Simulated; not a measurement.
# Al_H in AlH3 (Fd-3m), charge −2

Wanted: the geometry of Al_H at charge −2 in AlH3 (Fd-3m), and the states that it brings. We take a cell of 128 host atoms with 1 H taken out and 1 Al put in.

Program: an electronic-structure code. Level of theory: plane-wave PAW DFT, LDA, r2SCAN and PBEsol; relaxation and single points of a defect supercell at fixed charge in a uniform background. Results are calculated unless marked as measured.

## (1) The starting structure

The cell holds 128 atoms: 33 Al and 95 H. Its edges and angles: a = 12.656 Å, b = 12.656 Å, c = 12.656 Å, α = 60.0°, β = 60.0°, γ = 60.0°. It derives from AlH3 (space group Fd-3m). Nearest the centre at fractional (0.349, 0.349, 0.651): Al22 at 0.00 Å, Al19 at 1.71 Å, Al20 at 1.71 Å, H13 at 2.33 Å, H15 at 2.33 Å, H32 at 2.33 Å, H30 at 2.33 Å, H25 at 2.50 Å. The cell carries charge −2.

The host's dielectric constants go in as inputs: 3.71 for the electrons alone, 7.72 with the ions, computed on the host (DFPT, LDA).

The cell's shortest repeat is 12.7 Å.

## (2) Geometry, LDA

Random displacements of about 0.03 Å break the site symmetry at the start, so that the relaxation can reach a distorted minimum if there is one. Forces are taken at the zone centre alone. The cell holds 2 electrons more than the neutral one, with a uniform background that keeps it neutral on the whole.

qm2.relax/input.yaml

```yaml
crystal:
  lattice:
    - [0.0, 4.47456488, 4.47456488]
    - [4.47456488, 0.0, 4.47456488]
    - [4.47456488, 4.47456488, 0.0]
  atoms:
    - { symbol: Al, position: [0.125, 0.625, 0.625] }
    - { symbol: Al, position: [0.625, 0.125, 0.625] }
    - { symbol: Al, position: [0.625, 0.625, 0.125] }
    - { symbol: Al, position: [0.625, 0.625, 0.625] }
    - { symbol: H, position: [0.30253662, 0.30253662, 0.69746338] }
    - { symbol: H, position: [0.69746338, 0.69746338, 0.30253662] }
    - { symbol: H, position: [0.30253662, 0.69746338, 0.30253662] }
    - { symbol: H, position: [0.69746338, 0.30253662, 0.69746338] }
    - { symbol: H, position: [0.69746338, 0.30253662, 0.30253662] }
    - { symbol: H, position: [0.30253662, 0.69746338, 0.69746338] }
    - { symbol: H, position: [0.94746338, 0.94746338, 0.55253662] }
    - { symbol: H, position: [0.55253662, 0.55253662, 0.94746338] }
    - { symbol: H, position: [0.94746338, 0.55253662, 0.94746338] }
    - { symbol: H, position: [0.55253662, 0.94746338, 0.55253662] }
    - { symbol: H, position: [0.55253662, 0.94746338, 0.94746338] }
    - { symbol: H, position: [0.94746338, 0.55253662, 0.55253662] }
  supercell: [2, 2, 2]
  defects: [{ substitution: { at: 21, symbol: Al } }]
total_charge: -2
basis:
  ecutwfc: 420
  xc_grid: 2
hamiltonian:
  xc: lda
kpoints:
  mp_grid: { grid: [1, 1, 1] }
scf:
  occupations: { method: fixed }
  max_iter: 60
output:
  forces: true
  charged_corrections: { epsilon: 3.71, static_epsilon: 7.72 }
relax:
  f_tol: 0.02
  max_steps: 80
  random_displacement: { amplitude: 0.03, seed: 447 }
checkpoint:
  write: "../qm2.relax.run"
  compress: false
  write_wavefunctions: true
  write_every: 100000
```

Launch:

```console
$ dft run input.yaml --threads 4 --pin off --max-ram 6594MiB --backend cpu --events-out ev --progress --plain --runs-dir out
```

Numbers of over 12 decimals in the logs are rounded to 6 here.

The program printed:

```text
[... repeated set-up lines and file paths are left out, and long positions are rounded to six places ...]
Engine: dft, aarch64-unknown-linux-gnu
Pseudopotentials: kind: paw
Pseudopotential: Al, paw, valence charge 3, recommended cutoff 420 eV (normal), Al.paw
Pseudopotential: H, paw, valence charge 1, recommended cutoff 420 eV (normal), H.paw
Functional definition: SPW92
  exchange = slater_x
  correlation = pw_c
Crystal: 128 atoms, lattice volume = 1433.417 Å³
Basis set: ecut = 420 eV, 27941 PW (Γ), exchange–correlation on 180×180×180 points (8 copies of the dense FFT grid, shifted against one another)
Bands: 226, of which v1, the nominal top of the filled ones, is band 98 counted from 1 (97 counted from 0)
Symmetry: 1 space group operations
k-points: 1
Non-local potential: Al, projectors of the file, l = 0: 2, l = 1: 2, l = 2: 1
Non-local potential: H, projectors of the file, l = 0: 2, l = 1: 1
PAW form: soft (Blöchl's): semilocal exchange-correlation on the pseudo side does not see the compensation charge
PAW frozen core: Al, regenerated for the run's functional, and the local potential with it (the file was generated under x = pbe(κ = 0.804, μ = 0.219515), c = pbe(β = 0.066725))
PAW one-centre angular grid: Al, 110 points (default); XC on 64 Gauss nodes
PAW one-centre angular grid: H, 110 points (default); XC on 64 Gauss nodes
Initial density: superposition of atomic densities (neutral atoms scaled as one to the charged cell's electrons: chi_scale 0, normalization atom), corrected by the library's trained network
Initial wavefunctions: pseudopotential atomic-orbital guess
Functional: x = slater, c = lda
SCF iter   1: F=—  HF=-18389.185407 eV  |F-HF|=—  |Δ(HF+E_count)|=         —  Δρ=1.56e-2  dr2=6.90e0  ethr=1.77e-3  ⟨swp⟩=4.0  Hψ=747  notcnv=0  defer=123
preconditioner: auto → Resta (q_TF=auto, 1.958 Å⁻¹)  ε∞=2.6  [insulator: Δε(μ)=0.157 eV  Ē_g=10.734 eV  n_scr=168 (ndim 8)  ℏωp=13.7 eV  f_vac=0.140  ε∞_Penn≈2.6  vacuum switching on, ρ_ref=8.4e-3 e/Å³]
SCF iter   2: F=—  HF=-18387.841214 eV  |F-HF|=—  |Δ(HF+E_count)|=    1.34e0  Δρ=7.92e-3  dr2=2.38e0  ethr=1.77e-3  ⟨swp⟩=3.0  Hψ=249  notcnv=0  defer=120
SCF iter   3: F=—  HF=-18387.620152 eV  |F-HF|=—  |Δ(HF+E_count)|=   2.21e-1  Δρ=4.83e-3  dr2=7.71e-1  ethr=1.21e-3  ⟨swp⟩=2.0  Hψ=235  notcnv=0  defer=122
SCF iter   4: F=—  HF=-18387.548386 eV  |F-HF|=—  |Δ(HF+E_count)|=   7.18e-2  Δρ=3.19e-3  dr2=4.00e-1  ethr=3.93e-4  ⟨swp⟩=2.0  Hψ=114  notcnv=0  defer=124
SCF iter   5: F=—  HF=-18387.493320 eV  |F-HF|=—  |Δ(HF+E_count)|=   5.51e-2  Δρ=1.21e-3  dr2=4.80e-2  ethr=2.04e-4  ⟨swp⟩=2.0  Hψ=110  notcnv=0  defer=123
SCF iter   6: F=—  HF=-18387.485601 eV  |F-HF|=—  |Δ(HF+E_count)|=   7.72e-3  Δρ=5.67e-4  dr2=1.13e-2  ethr=2.45e-5  ⟨swp⟩=2.0  Hψ=241  notcnv=0  defer=125
SCF iter   7: F=—  HF=-18387.486445 eV  |F-HF|=—  |Δ(HF+E_count)|=   8.44e-4  Δρ=1.03e-3  dr2=3.85e-2  ethr=5.78e-6  ⟨swp⟩=2.0  Hψ=108  notcnv=0  defer=122  recentre
SCF iter   8: F=—  HF=-18387.488282 eV  |F-HF|=—  |Δ(HF+E_count)|=   1.84e-3  Δρ=2.01e-3  dr2=1.52e-1  ethr=5.78e-6  ⟨swp⟩=2.0  Hψ=110  notcnv=0  defer=119
SCF iter   9: F=—  HF=-18387.485720 eV  |F-HF|=—  |Δ(HF+E_count)|=   2.56e-3  Δρ=2.03e-4  dr2=1.33e-3  ethr=5.78e-6  ⟨swp⟩=2.0  Hψ=108  notcnv=0  defer=119
SCF iter  10: F=—  HF=-18387.485978 eV  |F-HF|=—  |Δ(HF+E_count)|=   2.58e-4  Δρ=3.42e-4  dr2=4.46e-3  ethr=6.81e-7  ⟨swp⟩=2.0  Hψ=109  notcnv=0  defer=119  recentre
SCF iter  11: F=—  HF=-18387.485873 eV  |F-HF|=—  |Δ(HF+E_count)|=   1.04e-4  Δρ=1.42e-4  dr2=5.86e-4  ethr=6.81e-7  ⟨swp⟩=1.0  Hψ=107  notcnv=0  defer=119
SCF iter  12: F=—  HF=-18387.485780 eV  |F-HF|=—  |Δ(HF+E_count)|=   9.38e-5  Δρ=8.83e-5  dr2=2.59e-4  ethr=2.99e-7  ⟨swp⟩=2.0  Hψ=108  notcnv=0  defer=119
SCF iter  13: F=—  HF=-18387.485750 eV  |F-HF|=—  |Δ(HF+E_count)|=   2.96e-5  Δρ=4.39e-5  dr2=5.36e-5  ethr=1.32e-7  ⟨swp⟩=2.0  Hψ=108  notcnv=0  defer=119
SCF iter  14: F=—  HF=-18387.485738 eV  |F-HF|=—  |Δ(HF+E_count)|=   1.21e-5  Δρ=6.04e-5  dr2=1.37e-4  ethr=2.73e-8  ⟨swp⟩=2.0  Hψ=204  notcnv=0  defer=119  recentre
SCF iter  15: F=—  HF=-18387.485739 eV  |F-HF|=—  |Δ(HF+E_count)|=   1.18e-6  Δρ=4.39e-5  dr2=6.75e-5  ethr=2.73e-8  ⟨swp⟩=1.0  Hψ=107  notcnv=0  defer=119
SCF iter  16: F=-18387.485732 eV  HF=-18387.485736 eV  |F-HF|=4.51e-6  |Δ(HF+E_count)|=   2.99e-6  Δρ=1.33e-5  dr2=6.62e-6  ethr=5.10e-9  ⟨swp⟩=4.0  Hψ=441  notcnv=0
SCF 1 converged in 16 iterations: F = -18387.485732 eV  dr2 = 6.62e-6
  greatest PAW one-centre occupation: 0.705 electrons in one spin orbital (limit 2), on the Al atom at site 21 (counted from 0), in its partial waves of l = 0
relax step   1: F+E_penalty+E_count = -18387.48573155 eV  Δ(F+E_penalty+E_count) = +0.000e0 eV  max|allowed force component| = 1.699e1 eV/Å  Δτ_max = 0.0000 Å  (16 SCF iters, dr2 threshold 1.00e-5 eV, accepted)
[... the SCF cycles and remarks between the steps are left out from here to the last step ...]
relax step   2: F+E_penalty+E_count = -18395.52704986 eV  Δ(F+E_penalty+E_count) = -8.041e0 eV  max|allowed force component| = 8.573e0 eV/Å  Δτ_max = 0.1980 Å  (6 SCF iters, dr2 threshold 1.00e-4 eV, accepted)
relax step   3: F+E_penalty+E_count = -18397.95232720 eV  Δ(F+E_penalty+E_count) = -2.425e0 eV  max|allowed force component| = 5.018e0 eV/Å  Δτ_max = 0.1948 Å  (6 SCF iters, dr2 threshold 1.00e-4 eV, accepted)
relax step   4: F+E_penalty+E_count = -18399.03041994 eV  Δ(F+E_penalty+E_count) = -1.078e0 eV  max|allowed force component| = 3.260e0 eV/Å  Δτ_max = 0.1948 Å  (5 SCF iters, dr2 threshold 1.00e-4 eV, accepted)
relax step   5: F+E_penalty+E_count = -18399.71224344 eV  Δ(F+E_penalty+E_count) = -6.818e-1 eV  max|allowed force component| = 1.933e0 eV/Å  Δτ_max = 0.1949 Å  (5 SCF iters, dr2 threshold 1.00e-4 eV, accepted)
relax step   6: F+E_penalty+E_count = -18400.16016798 eV  Δ(F+E_penalty+E_count) = -4.479e-1 eV  max|allowed force component| = 9.216e-1 eV/Å  Δτ_max = 0.1991 Å  (6 SCF iters, dr2 threshold 1.00e-4 eV, accepted)
relax step   7: F+E_penalty+E_count = -18400.45925561 eV  Δ(F+E_penalty+E_count) = -2.991e-1 eV  max|allowed force component| = 4.442e-1 eV/Å  Δτ_max = 0.1949 Å  (8 SCF iters, dr2 threshold 1.00e-4 eV, accepted)
relax step   8: F+E_penalty+E_count = -18400.68522574 eV  Δ(F+E_penalty+E_count) = -2.260e-1 eV  max|allowed force component| = 3.999e-1 eV/Å  Δτ_max = 0.2000 Å  (10 SCF iters, dr2 threshold 4.49e-5 eV, accepted)
relax step   9: F+E_penalty+E_count = -18400.88729692 eV  Δ(F+E_penalty+E_count) = -2.021e-1 eV  max|allowed force component| = 1.746e-1 eV/Å  Δτ_max = 0.1950 Å  (6 SCF iters, dr2 threshold 3.71e-5 eV, accepted)
relax step  10: F+E_penalty+E_count = -18400.96500785 eV  Δ(F+E_penalty+E_count) = -7.771e-2 eV  max|allowed force component| = 1.374e-1 eV/Å  Δτ_max = 0.1996 Å  (7 SCF iters, dr2 threshold 5.81e-6 eV, accepted)
relax step  11: F+E_penalty+E_count = -18400.97701230 eV  Δ(F+E_penalty+E_count) = -1.200e-2 eV  max|allowed force component| = 3.783e-2 eV/Å  Δτ_max = 0.0480 Å  (6 SCF iters, dr2 threshold 3.60e-6 eV, accepted)
relax step  12: F+E_penalty+E_count = -18400.98014337 eV  Δ(F+E_penalty+E_count) = -3.131e-3 eV  max|allowed force component| = 1.866e-2 eV/Å  Δτ_max = 0.0222 Å  (7 SCF iters, accepted)
SCF iter   1: F=—  HF=-18400.983212 eV  |F-HF|=—  |Δ(HF+E_count)|=         —  Δρ=8.23e-4  dr2=6.70e-3  ethr=3.27e-5  ⟨swp⟩=4.0  Hψ=390  notcnv=0  defer=123
SCF iter   2: F=—  HF=-18400.981781 eV  |F-HF|=—  |Δ(HF+E_count)|=   1.43e-3  Δρ=4.20e-4  dr2=1.71e-3  ethr=3.42e-6  ⟨swp⟩=1.0  Hψ=234  notcnv=0  defer=122
SCF iter   3: F=—  HF=-18400.981356 eV  |F-HF|=—  |Δ(HF+E_count)|=   4.25e-4  Δρ=6.12e-5  dr2=2.52e-4  ethr=8.71e-7  ⟨swp⟩=3.0  Hψ=207  notcnv=0  defer=117
SCF iter   4: F=—  HF=-18400.981319 eV  |F-HF|=—  |Δ(HF+E_count)|=   3.70e-5  Δρ=1.90e-5  dr2=1.98e-5  ethr=1.29e-7  ⟨swp⟩=2.0  Hψ=144  notcnv=0  defer=117
SCF iter   5: F=—  HF=-18400.981669 eV  |F-HF|=—  |Δ(HF+E_count)|=   3.50e-4  Δρ=6.00e-6  dr2=6.03e-7  ethr=1.01e-8  ⟨swp⟩=3.0  Hψ=180  notcnv=0  defer=117
SCF iter   6: F=-18400.981669 eV  HF=-18400.981669 eV  |F-HF|=2.25e-8  |Δ(HF+E_count)|=   7.70e-8  Δρ=1.37e-6  dr2=4.42e-8  ethr=5.10e-11  ⟨swp⟩=4.0  Hψ=521  notcnv=0
SCF 13 converged in 6 iterations: F = -18400.981669 eV  dr2 = 4.42e-8
relax step  13: F+E_penalty+E_count = -18400.98166918 eV  Δ(F+E_penalty+E_count) = -1.526e-3 eV  max|allowed force component| = 1.465e-2 eV/Å  Δτ_max = 0.0225 Å  (6 SCF iters, accepted)
NSCF: frozen V_eff on 1 k-points
the band table was solved once a step of the walk had ended and its energy, with any forces and stress, was formed, with the checks that follow a solve (1516 applications of the Hamiltonian). They found nothing against the state; [...]
SCF converged after 6 iterations
Free energy (F): -18400.981669 eV
Harris-Foulkes:  -18400.981669 eV  (|F-HF|=2.25e-8)
Internal energy: -18400.981669 eV  (E = F + TS)
E sigma→0 (E₀):  -18400.981669 eV
Fermi energy:    2.677464 eV
--- Per-component energies (eV) ---
  E_band       = -739.954314
  E_kinetic    = 2118.305998
  E_local      = -3128.094587  (includes V_loc(G=0)·N_el)
  E_nonlocal   = 488.711353
  E_hartree    = 1031.226384
  E_xc         = -2156.626622
  E_vxc        = -2087.992337  (∫ρ·V_xc dr)
  E_paw        = -14676.921418  (= ΣΔE_a)
  E_vpaw       = -193.220211  (= ΣTr[D̂ρ^β])
  E_aug_tail   = -0.118428  (compensation charges beyond the density's cutoff)
  E_ewald      = -2079.302995
  E_core_change = 1.838646  (= ΣΔE_core)
  E_smearing   = -0.000000  (= −TS)
  E_closure    = 0.000000  (closes the sum)
  E_deformation_potential = -15.574308  (in the stress; not in F)
  Σ components = -18400.981669   (vs F -18400.981669, Δ=0.00e0)
--- Forces (eV/Å), atoms counted from 1 ---
  atom   1  Al    -0.00292172     0.00250527    -0.00647488
  atom   2  Al     0.00188190    -0.00263447    -0.00781929
  [... 10 atoms left out ...]
  atom  13  H     -0.00011474     0.00689761     0.00153440
  [... 1 atom left out ...]
  atom  15  H      0.00567932     0.00045572     0.00180803
  [... 3 atoms left out ...]
  atom  19  Al     0.00870888    -0.00152740    -0.00906769
  atom  20  Al     0.00030545    -0.00836174    -0.00577392
  [... 1 atom left out ...]
  atom  22  Al     0.00296314    -0.00301443    -0.01439974
  atom  23  H     -0.00381624     0.00085819     0.00547336
  atom  24  H      0.00490437    -0.00026016     0.00607568
  [... 1 atom left out ...]
  atom  26  H     -0.00102492     0.00400300     0.00571992
  [... 3 atoms left out ...]
  atom  30  H     -0.00098037    -0.00540470     0.00000437
  [... 1 atom left out ...]
  atom  32  H     -0.00641363     0.00210366     0.00163644
  [... 96 atoms left out ...]
  max |Σ_I F_I| component: 6.22e-5 eV/Å
--- Charged-cell corrections in eV (Makov–Payne, q = -2.000 e, ε = 7.720) ---
  F (periodic)     = -18400.981669  (uncorrected; the corrections below are reported, never added to it)
  E_corr1          = +0.955608  (monopole, q²α_M/2εL)
  F Makov-Payne    = -18400.026061  (F + E_corr1; no measured alignment; for a localised charge, not one spread in a band: unchecked)
  no potential alignment in this run, which stands beside a crystal: run the host's input off dft write-host-input, and read the two finished runs by dft place-levels (neither reads a slab, a wire or a sheet, whose cell leaves a vacuum)
--- Band table (eV) ---
  k-point 0: bands = ["-9.1372", "-8.5286", "-8.5281", "-8.4796", [... 218 left out ...] "10.5052", "10.5340", "10.5625", "10.5951"]
--- Relaxed structure (13 steps of the walk, 13 accepted, 0 SCFs on fresh bases) ---
  F+E_penalty+E_count = -18400.98166918 eV   max|allowed force component| = 1.465e-2 eV/Å
  atoms:
    - { symbol: Al, position: [0.063836, 0.311042, 0.312624] }
    - { symbol: Al, position: [0.310746, 0.064094, 0.312576] }
    [... 10 atoms left out ...]
    - { symbol: H, position: [0.476656, 0.289567, 0.482951] }
    [... 1 atom left out ...]
    - { symbol: H, position: [0.289310, 0.476787, 0.482882] }
    [... 3 atoms left out ...]
    - { symbol: Al, position: [0.312123, 0.312201, 0.579321] }
    - { symbol: Al, position: [0.312007, 0.312188, 0.796786] }
    [... 1 atom left out ...]
    - { symbol: Al, position: [0.443960, 0.443895, 0.556304] }
    - { symbol: H, position: [0.144637, 0.348180, 0.653549] }
    - { symbol: H, position: [0.347989, 0.144732, 0.854099] }
    [... 1 atom left out ...]
    - { symbol: H, position: [0.144528, 0.348199, 0.854027] }
    [... 3 atoms left out ...]
    - { symbol: H, position: [0.288837, 0.476786, 0.752013] }
    [... 1 atom left out ...]
    - { symbol: H, position: [0.476552, 0.289017, 0.751925] }
    [... 96 atoms left out ...]
```

Elapsed: 61 s, on 4 threads of Arm Neoverse V2, shared host; peak memory 1.2 GiB; 3.9 min of CPU time.

The steps of the relaxation:

```
step  energy less that of the first step (eV)  largest force component (eV/Å)
   1                                   0.0000                         16.9910
   2                                  -8.0413                          8.5733
   3                                 -10.4666                          5.0182
   4                                 -11.5447                          3.2600
   5                                 -12.2265                          1.9325
   6                                 -12.6744                          0.9216
   7                                 -12.9735                          0.4442
   8                                 -13.1995                          0.3999
   9                                 -13.4016                          0.1746
  10                                 -13.4793                          0.1374
  11                                 -13.4913                          0.0378
  12                                 -13.4944                          0.0187
  13                                 -13.4959                          0.0147
```

The atoms that moved most (Å, from the sites as typed, ahead of the random displacement, the mean shift of all atoms taken out):

```
atom      dx      dy      dz  length
Al22  -0.001   0.002   1.704   1.704
 H13   0.199   0.108   0.146   0.269
 H15   0.107   0.198   0.144   0.267
 H32  -0.106  -0.193   0.140   0.261
 H30  -0.192  -0.105   0.140   0.260
 H11   0.130   0.129   0.100   0.209
Al19   0.145   0.147  -0.006   0.207
Al20  -0.146  -0.146  -0.007   0.206
```

The largest force component ends at 0.0147 eV/Å, within the tolerance of 0.02 eV/Å. The energy fell by 13.50 eV, counted from the randomly displaced start.

Neighbours of Al22 at the end:

```
atom  distance (Å)
 H13         2.339
 H15         2.342
 H32         2.346
 H30         2.348
Al19         2.731
Al20         2.731
 H87         2.859
 H74         2.860
 H57         2.862
 H40         2.863
```

(Part 1 of 3 ends here.)

[Logs are printed without paths, hosts, clocks, repeated set-up lines and the standing remarks that a program may print on its own settings, such as how far it seeks lower states.]

[Hosts, paths, dates, database ids (printed as entryN), source tags and the programs' standing remarks are cut or masked in the printed files.]

[A defect's name tells the site on which it was built; relaxed atoms can leave that site.]

[For some hosts the program warned that the k-mesh of the response run may be too coarse for force constants and the static dielectric constant; such warnings are not shown here.]
